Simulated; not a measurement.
A series of runs on GaN (P6_3mc).

The database entry behind the starting cell has ideal inner coordinates that were not refined, so it need not match the best structure at ambient conditions.

```xyz
4
Lattice="3.1900 0.0000 0.0000 -1.5950 2.7626 0.0000 0.0000 0.0000 5.1890" Properties=species:S:1:pos:R:3 pbc="T T T"
Ga    1.5950    0.9209    0.0000
Ga    0.0000    1.8417    2.5945
N     1.5950    0.9209    1.9459
N     0.0000    1.8417    4.5404
```

The cell and positions come from the Crystallography Open Database and are kept as given unless a step says otherwise.

Gaps on one mesh (9×9×4 mesh, 190 empty bands, screening to 150 eV, PAW set soft_1 files) as the start is changed. Program: an electronic-structure code.

```csv
run,U (eV),start gap (eV),G0W0 gap (eV)
PBE,0,1.891,3.041
"PBE+U(Ga-d,2)",2,1.913,3.046
"PBE+U(Ga-d,5)",5,1.942,3.058
```

Q: Fit the last column against U by a straight line and predict the withheld run, PBE+U(Ga-d,3) (U = 3). How good is the prediction?

Least squares: the means are x = 2.333 and y = 3.048 eV; Σ(x − x̄)(y − ȳ) = 0.0442 and Σ(x − x̄)² = 12.67, so the slope is 0.00349.

G0W0: 3.040 +0.00349 x eV, with an r.m.s. residual of 0.001 eV. It predicts 3.051 eV; the run gave 3.050 eV, a miss of −0.001 eV, 6 % of the range of the series. The prediction is good.

The slopes are 0.010 (start) and 0.003 (G0W0) eV per unit.

Limits: not at the basis limit; no spin-orbit coupling.

Measured cost of this study's runs, whether or not they are used above (G0W0, GaN, 4 atoms, k-mesh 9×9×4, cutoff 420 eV, 190 empty bands, screening cutoff 150 eV, contour deformation), all on 1 × NVIDIA H100 80GB HBM3 (shared by up to 3 runs) with 4 threads of AMD EPYC 7R13 (Zen 3), shared host:

| level | runs | wall time |
| --- | --- | --- |
| PBE | 1 | 28 s |
| PBE+U | 3 | 27 to 34 s each |

[Paths, hosts, dates, memory and timing lines, banners, echoed tables and standing remarks are left out of the program output.]

[Logs are printed without paths, hosts, clocks, repeated set-up lines and the standing remarks that a program may print on its own settings, such as how far it seeks lower states.]

[Runs of the session that timed out or met a known fault of the program may be left out.]

[Cells called generated may have been cut or substituted from an entry of the Crystallography Open Database or the Materials Project.]

[Hosts, paths, dates, database ids (printed as entryN), source tags and the programs' standing remarks are cut or masked in the printed files.]
